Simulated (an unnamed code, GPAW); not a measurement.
**TePtSe (model structure): what the settings do to the optical spectrum**

Aim: to see which settings the spectrum of TePtSe (model structure) depends on. The cell was made here by substitution or stacking, whether or not such a phase is known. The cell is first relaxed with the unnamed code.

Program: GPAW 26.7.0. Level of theory: DFT, LDA, plane-wave PAW (GPAW data sets), scalar-relativistic, RPA, optical limit. Results are calculated unless marked as measured.

### Step 1. The structure

The cell holds 3 atoms: 1 Pt, 1 Te and 1 Se. Its edges and angles: a = 3.852 Å, b = 3.852 Å, c = 28.796 Å, α = 90.0°, β = 90.0°, γ = 120.0°. The Te of the upper face replaced by Se in a single layer of Te2Pt. Vacuum lies along c. The height across the vacuum is the one that the program set for its solve, not the one typed.

Coordinates:

```cif
data_structure
_symmetry_space_group_name_H-M 'P 1'
_symmetry_Int_Tables_number 1
_cell_length_a 3.8523
_cell_length_b 3.8523
_cell_length_c 28.7965
_cell_angle_alpha 90.000
_cell_angle_beta 90.000
_cell_angle_gamma 120.000
_cell_volume 370.10
loop_
_atom_site_label
_atom_site_type_symbol
_atom_site_fract_x
_atom_site_fract_y
_atom_site_fract_z
_atom_site_occupancy
Pt1 Pt 0.33333 0.66667 0.32296 1
Te2 Te 0.66667 0.33333 0.27959 1
Se3 Se 0.00000 0.00000 0.36634 1
```

### Step 2. Relaxation

Spectra hang on bond lengths, so the cell is first brought to its minimum.

This step: DFT, LDA, plane-wave PAW, default files, scalar-relativistic, relaxation (unnamed code).

The input, input.yaml:

```yaml
crystal:
  lattice:
    - [3.85232524, 0.0, 0.0]
    - [-1.92616262, 3.33621152, 0.0]
    - [0.0, 0.0, 18.6005]
  atoms:
    - { symbol: Pt, position: [0.33333333, 0.66666667, 0.5] }
    - { symbol: Te, position: [0.66666667, 0.33333333, 0.43284462] }
    - { symbol: Se, position: [0.0, 0.0, 0.56715538] }
  periodic: [true, true, false]
kpoints:
  mp_grid: { grid: [7, 7, 1] }
scf:
  occupations: { method: fermi_dirac, width: 0.05 }
hamiltonian:
  xc: lda
output:
  forces: true
  stress: true
relax:
  f_tol: 0.02
  max_steps: 50
  cell: {}
```

Started as:

```bash
dft run input.yaml --threads 1 --pin off --max-ram 4096MiB --backend cpu --events-out ev --progress --plain --runs-dir out
```

Numbers of over 12 decimals in the logs are rounded to 6 here.

Output:

```text
[...]
F+E_penalty+E_count = -24456.28142351 eV   max|allowed force component| = 3.885e-4 eV/Å   (the final SCF, on the basis selected at the relaxed cell)
  cell:  # Å, volume = 362.2615 Å³
    - [3.811325, -1.5173187609217287e-18, 0]
    - [-1.905662, 3.300704, 0]
    - [0, 0, 28.796495]
  atoms:
    - { symbol: Pt, position: [0.333333, 0.666667, 0.324442] }
    - { symbol: Te, position: [0.666667, 0.333333, 0.275996] }
    - { symbol: Se, position: [1.7540748391389486e-18, 0, 0.368456] }
[key lines of the parts left out:]
SCF converged after 8 iterations
Free energy (F): -24456.281424 eV
Fermi energy:    -4.934511 eV
P = ½ c Tr σ = -0.0005 N/m
```

It took 54 s on 1 thread of Arm Neoverse V2, shared host; peak memory 0.48 GiB.

With the open boundary the program solves in a cell lengthened to 28.8 Å along the normal; volumes below are of that cell.

Step by step:

| step | energy less that of the first step (eV) | largest force component (eV/Å) | volume (Å³) |
| --- | --- | --- | --- |
| 1 | 0.0000 | 1.3433 | 370.10 |
| 2 | 0.0287 | 1.3469 | 366.66 |
| 3 | -0.0826 | 0.1313 | 366.54 |
| 4 | -0.0857 | 0.0232 | 363.46 |
| 5 | -0.0860 | 0.0223 | 362.17 |
| 6 | -0.0860 | 0.0003 | 362.26 |
| 7* | -0.0856 | 0.0004 | 362.26 |

Relaxation steps marked * repeat the geometry before them on a plane-wave basis chosen anew for their cell, so energy and pressure can jump there. Relaxation step 2 was tried and not accepted.

Forces are held to the 6 operations that the run works with; a distortion that breaks them can't arise in this run.

| cell as run | before | after | change |
| --- | --- | --- | --- |
| a (Å) | 3.852 | 3.811 | -1.1 % |
| b (Å) | 3.852 | 3.811 | -1.1 % |

The atoms that moved most (Å, along periodic axes as changes of fractional coordinates times the final cell, across vacuum about the mean position):

| atom | dx | dy | dz | length |
| --- | --- | --- | --- | --- |
| Te2 | 0.000 | 0.000 | -0.103 | 0.103 |
| Se3 | 0.000 | 0.000 | 0.061 | 0.061 |
| Pt1 | 0.000 | 0.000 | 0.043 | 0.043 |

Final coordinates:

```xyz
3
Lattice="3.8113 0.0000 0.0000 -1.9057 3.3007 0.0000 0.0000 0.0000 28.7965" Properties=species:S:1:pos:R:3
Pt    0.0000    2.2005    9.3428
Te    1.9057    1.1002    7.9477
Se    0.0000    0.0000   10.6102
```

The relaxation ends with a largest force component of 3.9e-4 eV/Å.

### Step 3. Ground state

The self-consistent density comes first; it also tells whether there is a gap, which decides the occupations and the need for a Drude term.

This step: DFT, LDA, plane-wave PAW (GPAW data sets), scalar-relativistic, ground state (GPAW 26.7.0).

The cell differs from the one that the last finished run ended in (c 28.796 → 18.601 Å).

The input, gs.py:

```python
from ase import Atoms
from ase.dft.bandgap import bandgap
from gpaw import GPAW, PW, FermiDirac

atoms = Atoms(['Pt', 'Te', 'Se'],
              cell=[[3.81132486, 0.00000000, 0.00000000],
                    [-1.90566243, 3.30070415, 0.00000000],
                    [0.00000000, 0.00000000, 18.60050000]],
              scaled_positions=[[0.33333333, 0.66666667, 0.50343175],
                                [0.66666667, 0.33333333, 0.42842853],
                                [0.00000000, 1.00000000, 0.57157147]],
              pbc=[True, True, False])
atoms.calc = GPAW(mode=PW(450), xc='LDA', kpts={'size': (7, 7, 1), 'gamma': True},
                  occupations=FermiDirac(0.05), maxiter=150, txt='gs.txt')
print('energy (eV)', atoms.get_potential_energy())
print('Fermi level (eV)', atoms.calc.get_fermi_level())
print('valence electrons', atoms.calc.get_number_of_electrons())
print('gap (eV)', bandgap(atoms.calc, output=None)[0])
print('direct gap (eV)', bandgap(atoms.calc, direct=True, output=None)[0])
atoms.calc.write('gs.gpw')
```

Started as:

```bash
OMP_NUM_THREADS=1 python gs.py
```

Output:

```text
__  _  _
 | _ |_)|_||  |
 |__||  | ||/\| - 26.7.0

Versions:
  Python: 3.12.14
  ASE:    3.29.0
  Numpy:  2.5.5
  Scipy:  1.18.1
  Libxc:  7.0.0

Input parameters:
  mode=PW(ecut=450.000000),
  kpts=MonkhorstPack(size=(7, 7, 1), gamma=True),
  maxiter=150,
  occupations=Occupations(name='fermi-dirac', width=0.05, fixmagmom=False),
  xc=XC(name='LDA')

Diagonalizing LCAO Hamiltonian
Converting LCAO to pw mode

[...]
|         18 |         3.450 |     0.000 |
|         19 |         3.855 |     0.000 |

Gap: 0.974 eV
Transition (v -> c):
  (s=0, k=0, n=13, [0.00, 0.00, 0.00]) -> (s=0, k=6, n=14, [0.43, 0.29, 0.00])
Direct/indirect transitions are different
Direct gap: 1.520 eV
Transition at: (s=0, k=2, n=13, [0.29, -0.14, 0.00])
vacuum-level: 3.708  # V

--- standard output ---
energy (eV) -16.783199
Fermi level (eV) -1.238504
valence electrons 28.0
gap (eV) 0.974441
direct gap (eV) 1.520434
[key lines of the parts left out:]
Converged in 14 steps
Free energy:     -16.783204
dipole moment: (-6.212811, -12.654288, -0.074369)  # |e|*Ang
```

Numbers from this step:

```
energy                 : -16.78 eV
Fermi energy           : -1.239 eV
gap on the k-mesh      : 0.9744 eV
direct gap on the mesh : 1.520 eV
electrons              : 28
```

There is a gap, 0.97 eV on this mesh (points off the mesh can give less), so no carriers' term is needed.

### Step 4. Bands for the response

At the fixed density, many empty bands are solved on the mesh of the response, since the spectrum sums over them.

This step: DFT, LDA, plane-wave PAW (GPAW data sets), scalar-relativistic, bands at fixed density (GPAW 26.7.0).

The input, nscf.py:

```python
from ase.dft.bandgap import bandgap
from gpaw import GPAW, FermiDirac

calc = GPAW('gs.gpw').fixed_density(kpts={'size': (18, 18, 1), 'gamma': True}, nbands=59, convergence={'bands': 53},
                                    occupations=FermiDirac(0.001), txt='nscf.txt')
print('gap (eV)', bandgap(calc, output=None)[0])
print('direct gap (eV)', bandgap(calc, direct=True, output=None)[0])
print('top band over the Fermi level (eV)', min(calc.get_eigenvalues(kpt=k)[52] for k in range(len(calc.get_ibz_k_points()))) - calc.get_fermi_level())
calc.write('full.gpw', mode='all')
```

Started as:

```bash
OMP_NUM_THREADS=1 python nscf.py
```

Output:

```text
Diagonalizing LCAO Hamiltonian
Converting LCAO to pw mode
convergence criteria:
- Maximum integral of absolute [eigenst]ate change: 4e-08 eV^2 / valence electron
maximum number of iterations: 150

SCF iterations
|iter     |      energy | eigst |  dens |
|iter:   1||             | +3.49 |       |
|iter:   2||             | +2.07 |       |
|iter:   3||             | +1.11 |       |
[...]
|iter:  13||             | -6.92 |       |
|iter:  14||             | -7.39 |       |
|iter:  15||             | -7.76c|       |
SCF steps: 15
  __  _  _
 | _ |_)|_||  |
 |__||  | ||/\| - 26.7.0

Versions:
  Python: 3.12.14
  ASE:    3.29.0
  Numpy:  2.5.5
  Scipy:  1.18.1
  Libxc:  7.0.0

Input parameters:
  mode=PW(ecut=450.000000),
  convergence={'bands': 53},
  gpts=array([20, 20, 96]),
  kpts=MonkhorstPack(size=(18, 18, 1), gamma=True),
  maxiter=150,
  nbands=59,
  occupations=Occupations(name='fermi-dirac', width=0.001, fixmagmom=False),
  parallel={},
  xc=XC(name='LDA')

--- standard output ---
gap (eV) 0.971850
direct gap (eV) 1.218613
top band over the Fermi level (eV) 17.624059
```

Numbers from this step:

| Property | Result |
| --- | --- |
| gap on the k-mesh | 0.9718 eV |
| direct gap on the mesh | 1.219 eV |

### Step 5. Dielectric function, RPA

Transitions between filled and empty bands, summed over the zone, give the optical response, so mesh, band count and broadening shape it.

The induced potential is part of this response.

This step: DFT, LDA, plane-wave PAW (GPAW data sets), scalar-relativistic, RPA, optical limit (GPAW 26.7.0).

The input, df.py:

```python
from gpaw.response.df import DielectricFunction

df = DielectricFunction('full.gpw', frequencies={'type': 'nonlinear', 'domega0': 0.03, 'omega2': 8},
                        ecut=80,
                        eta=0.1,
                        nbands=53,
                        truncation='2D',
                        txt='df.txt')
for direction in ['x', 'z']:
    df.get_polarizability(xc='RPA', direction=direction, filename=f'df_{direction}.csv')
```

Started as:

```bash
OMP_NUM_THREADS=1 python df.py
```

Output:

```text
Using integrator: PointIntegrator
NonLinearFrequencyDescriptor(from 0.000 to 72.933 eV, 510 points)
Nonperiodic BCs:  [False False  True]
Using integrator: PointIntegrator
NonLinearFrequencyDescriptor(from 0.000 to 72.933 eV, 510 points)
Nonperiodic BCs:  [False False  True]

Calculating chi0 body with:
    Ground state adapter containing:
    Number of spins: 1
    Number of kpoints: 324
    Number of irreducible kpoints: 37
    Number of completely occupied states: 14
    Number of partially occupied states: 14

    Linear response parametrization:
    q_c: [0.0, 0.0, 0.0]
[...]
Calculating chi0 optical extensions with:
    Ground state adapter containing:
    Number of spins: 1
    Number of kpoints: 324
    Number of irreducible kpoints: 37
    Number of completely occupied states: 14
    Number of partially occupied states: 14

    Linear response parametrization:
    Number of frequency points: 510
    Planewave cutoff: 80.0
    Number of bands: 53
    Number of planewaves: 381
    Broadening (eta): 0.1
Integrating chi0 head and wings.

Symmetries of q_c:
    Direct symmetries (Uq -> q): 6
    Indirect symmetries (TUq -> q): 6
In total 12 allowed symmetries.

37 groups of equivalent kpoints. 88.580247% reduction.

Integral kind: spectral function wings
```

Numbers from this step:

| Quantity | Value |
| --- | --- |
| static polarisability along x | 8.804 Å |

The absorbance of the free sheet, E ∥ x has structure finer than the step of the table below, so its rows give means over 0.5 eV, whole bins alone (the curve runs from 0 to 17.6 eV). Peaks (eV: height): 1.56: 13.2, 1.84: 11.9, 2.86: 10.9, 5.77: 15.5, 6.66: 15.1, 11.25: 9.36.

Sum at mesh points, not converged in k; values under the direct gap are tails of Lorentzian lines. The absorbance of the free sheet, E ∥ x by photon energy; means over each step:

| photon energy (eV) | absorbance of the free sheet, E ∥ x (%) |
| --- | --- |
| 0.5 | 0.115 |
| 1.0 | 1.70 |
| 1.5 | 10.4 |
| 2.0 | 9.94 |
| 2.5 | 8.81 |
| 3.0 | 9.68 |
| 3.5 | 8.62 |
| 4.0 | 7.66 |
| 4.5 | 6.18 |
| 5.0 | 8.76 |
| 5.5 | 12.8 |
| 6.0 | 14.2 |
| 6.5 | 13.4 |
| 7.0 | 10.3 |
| 7.5 | 7.28 |
| 8.0 | 5.68 |
| 8.5 | 4.93 |
| 9.0 | 6.15 |
| 9.5 | 6.79 |
| 10.0 | 6.00 |
| 10.5 | 7.51 |
| 11.0 | 8.03 |
| 11.5 | 7.55 |
| 12.0 | 7.15 |
| 12.5 | 6.56 |
| 13.0 | 6.33 |
| 13.5 | 5.36 |
| 14.0 | 5.09 |
| 14.5 | 5.15 |
| 15.0 | 4.65 |
| 15.5 | 4.78 |
| 16.0 | 4.66 |
| 16.5 | 4.33 |
| 17.0 | 3.72 |

### Step 6. Local-field cutoff, 15 eV

Local fields come from the short-wavelength part of the response; the cutoff sets how many plane waves describe it.

The input, df.py:

```python
from gpaw.response.df import DielectricFunction

df = DielectricFunction('full.gpw', frequencies={'type': 'nonlinear', 'domega0': 0.03, 'omega2': 8},
                        ecut=15,
                        eta=0.1,
                        nbands=53,
                        truncation='2D',
                        txt='df.txt')
for direction in ['z']:
    df.get_polarizability(xc='RPA', direction=direction, filename=f'df_{direction}.csv')
```

Started as:

```bash
OMP_NUM_THREADS=1 python df.py
```

Output:

```text
Using integrator: PointIntegrator
NonLinearFrequencyDescriptor(from 0.000 to 72.933 eV, 510 points)
Nonperiodic BCs:  [False False  True]
Using integrator: PointIntegrator
NonLinearFrequencyDescriptor(from 0.000 to 72.933 eV, 510 points)
Nonperiodic BCs:  [False False  True]

Calculating chi0 body with:
    Ground state adapter containing:
    Number of spins: 1
    Number of kpoints: 324
    Number of irreducible kpoints: 37
    Number of completely occupied states: 14
    Number of partially occupied states: 14

    Linear response parametrization:
    q_c: [0.0, 0.0, 0.0]
[...]
Calculating chi0 optical extensions with:
    Ground state adapter containing:
    Number of spins: 1
    Number of kpoints: 324
    Number of irreducible kpoints: 37
    Number of completely occupied states: 14
    Number of partially occupied states: 14

    Linear response parametrization:
    Number of frequency points: 510
    Planewave cutoff: 15.0
    Number of bands: 53
    Number of planewaves: 29
    Broadening (eta): 0.1
Integrating chi0 head and wings.

Symmetries of q_c:
    Direct symmetries (Uq -> q): 6
    Indirect symmetries (TUq -> q): 6
In total 12 allowed symmetries.

37 groups of equivalent kpoints. 88.580247% reduction.

Integral kind: spectral function wings
```

The local-field cutoff is low, so local fields may not be converged.

The runs together. Im polarisability per area against photon energy; read off at these points:

| photon energy (eV) | base run (Å) | local-field cutoff, 15 eV (Å) |
| --- | --- | --- |
| 0.00 | 0 | 0 |
| 0.50 | 6.8e-4 | 7.2e-4 |
| 1.00 | 0.00199 | 0.00219 |
| 1.50 | 0.0111 | 0.0125 |
| 2.00 | 0.0290 | 0.0315 |
| 2.50 | 0.0478 | 0.0479 |
| 3.00 | 0.0257 | 0.0253 |
| 3.50 | 0.0339 | 0.0367 |
| 4.00 | 0.0593 | 0.0574 |
| 4.50 | 0.0372 | 0.0365 |
| 5.00 | 0.0682 | 0.0667 |
| 5.50 | 0.0803 | 0.0774 |
| 6.00 | 0.100 | 0.0978 |
| 6.50 | 0.123 | 0.120 |
| 7.00 | 0.133 | 0.133 |
| 7.50 | 0.115 | 0.119 |
| 8.00 | 0.131 | 0.145 |
| 8.50 | 0.130 | 0.125 |
| 9.00 | 0.121 | 0.102 |
| 9.50 | 0.150 | 0.130 |
| 10.00 | 0.159 | 0.131 |
| 10.50 | 0.163 | 0.144 |
| 11.00 | 0.196 | 0.177 |
| 11.50 | 0.193 | 0.176 |
| 12.00 | 0.235 | 0.220 |
| 12.50 | 0.298 | 0.272 |
| 13.00 | 0.253 | 0.228 |
| 13.50 | 0.299 | 0.252 |
| 13.60 | 0.308 | 0.261 |
| 14.00 | 0.251 | 0.233 |
| 14.50 | 0.251 | 0.223 |
| 15.00 | 0.267 | 0.235 |
| 15.50 | 0.285 | 0.308 |
| 16.00 | 0.350 | 0.377 |
| 16.50 | 0.449 | 0.466 |
| 16.75 | 0.473 | 0.480 |
| 17.00 | 0.462 | 0.472 |
| 17.39 | 0.465 | 0.498 |
| 17.50 | 0.452 | 0.482 |

### Step 7. Tetrahedron sum

Another way to do the sum over the zone.

The input, df.py:

```python
from gpaw.response.df import DielectricFunction

df = DielectricFunction('full.gpw', frequencies={'type': 'nonlinear', 'domega0': 0.03, 'omega2': 8},
                        ecut=80,
                        eta=0.1,
                        nbands=53,
                        truncation='2D',
                        integrationmode='tetrahedron integration',
                        txt='df.txt')
for direction in ['x']:
    df.get_polarizability(xc='RPA', direction=direction, filename=f'df_{direction}.csv')
```

Started as:

```bash
OMP_NUM_THREADS=1 python df.py
```

Output:

```text
Using integrator: TetrahedronIntegrator
NonLinearFrequencyDescriptor(from 0.000 to 72.933 eV, 510 points)
Nonperiodic BCs:  [False False  True]
Using integrator: TetrahedronIntegrator
NonLinearFrequencyDescriptor(from 0.000 to 72.933 eV, 510 points)
Nonperiodic BCs:  [False False  True]

Calculating chi0 body with:
    Ground state adapter containing:
    Number of spins: 1
    Number of kpoints: 324
    Number of irreducible kpoints: 37
    Number of completely occupied states: 14
    Number of partially occupied states: 14

    Linear response parametrization:
[...]
37 groups of equivalent kpoints. 88.580247% reduction.

Calculating chi0 optical extensions with:
    Ground state adapter containing:
    Number of spins: 1
    Number of kpoints: 324
    Number of irreducible kpoints: 37
    Number of completely occupied states: 14
    Number of partially occupied states: 14

    Linear response parametrization:
    Number of frequency points: 510
    Planewave cutoff: 80.0
    Number of bands: 53
    Number of planewaves: 381
    Broadening (eta): 0.1
Integrating chi0 head and wings.

Symmetries of q_c:
    Direct symmetries (Uq -> q): 6
    Indirect symmetries (TUq -> q): 6
In total 12 allowed symmetries.

37 groups of equivalent kpoints. 88.580247% reduction.
```

Numbers from this step:

```
static polarisability along x : 8.374 Å
```

The tetrahedron sum gives smoother curves; where it departs from the point sum, at least one of the two isn't converged on this mesh.

The absorbance of the free sheet has structure finer than the step of the table below, so its rows give means over 0.5 eV, whole bins alone (the curve runs from 0 to 17.6 eV). Peaks (eV: height): base run 1.56: 13.2, 1.84: 11.9, 2.86: 10.9, 5.77: 15.5, 6.66: 15.1, 11.25: 9.36; tetrahedron sum 1.56: 11.0, 2.70: 10.6, 5.82: 14.8, 11.25: 8.35.

The runs together. Table of absorbance of the free sheet by photon energy; means over each step:

| photon energy (eV) | base run (%) | tetrahedron sum (%) |
| --- | --- | --- |
| 0.5 | 0.115 | 0.0986 |
| 1.0 | 1.70 | 1.29 |
| 1.5 | 10.4 | 9.56 |
| 2.0 | 9.94 | 9.92 |
| 2.5 | 8.81 | 9.26 |
| 3.0 | 9.68 | 10.0 |
| 3.5 | 8.62 | 9.46 |
| 4.0 | 7.66 | 7.16 |
| 4.5 | 6.18 | 5.94 |
| 5.0 | 8.76 | 8.95 |
| 5.5 | 12.8 | 12.9 |
| 6.0 | 14.2 | 14.2 |
| 6.5 | 13.4 | 12.9 |
| 7.0 | 10.3 | 9.79 |
| 7.5 | 7.28 | 7.58 |
| 8.0 | 5.68 | 6.09 |
| 8.5 | 4.93 | 5.18 |
| 9.0 | 6.15 | 6.16 |
| 9.5 | 6.79 | 6.73 |
| 10.0 | 6.00 | 6.44 |
| 10.5 | 7.51 | 7.00 |
| 11.0 | 8.03 | 7.53 |
| 11.5 | 7.55 | 7.24 |
| 12.0 | 7.15 | 7.05 |
| 12.5 | 6.56 | 6.41 |
| 13.0 | 6.33 | 6.11 |
| 13.5 | 5.36 | 5.42 |
| 14.0 | 5.09 | 4.96 |
| 14.5 | 5.15 | 5.02 |
| 15.0 | 4.65 | 4.59 |
| 15.5 | 4.78 | 4.73 |
| 16.0 | 4.66 | 4.58 |
| 16.5 | 4.33 | 4.29 |
| 17.0 | 3.72 | 3.76 |

The static polarisability goes from 8.80 to 8.37 Å.

(Continued in part 2 of 2.)

[Machine, clock and banner lines and Python warnings are left out of the logs.]

[Logs are printed without paths, hosts, clocks, repeated set-up lines and the standing remarks that a program may print on its own settings, such as how far it seeks lower states.]

[Hosts, paths, dates, database ids (printed as entryN), source tags and the programs' standing remarks are cut or masked in the printed files.]
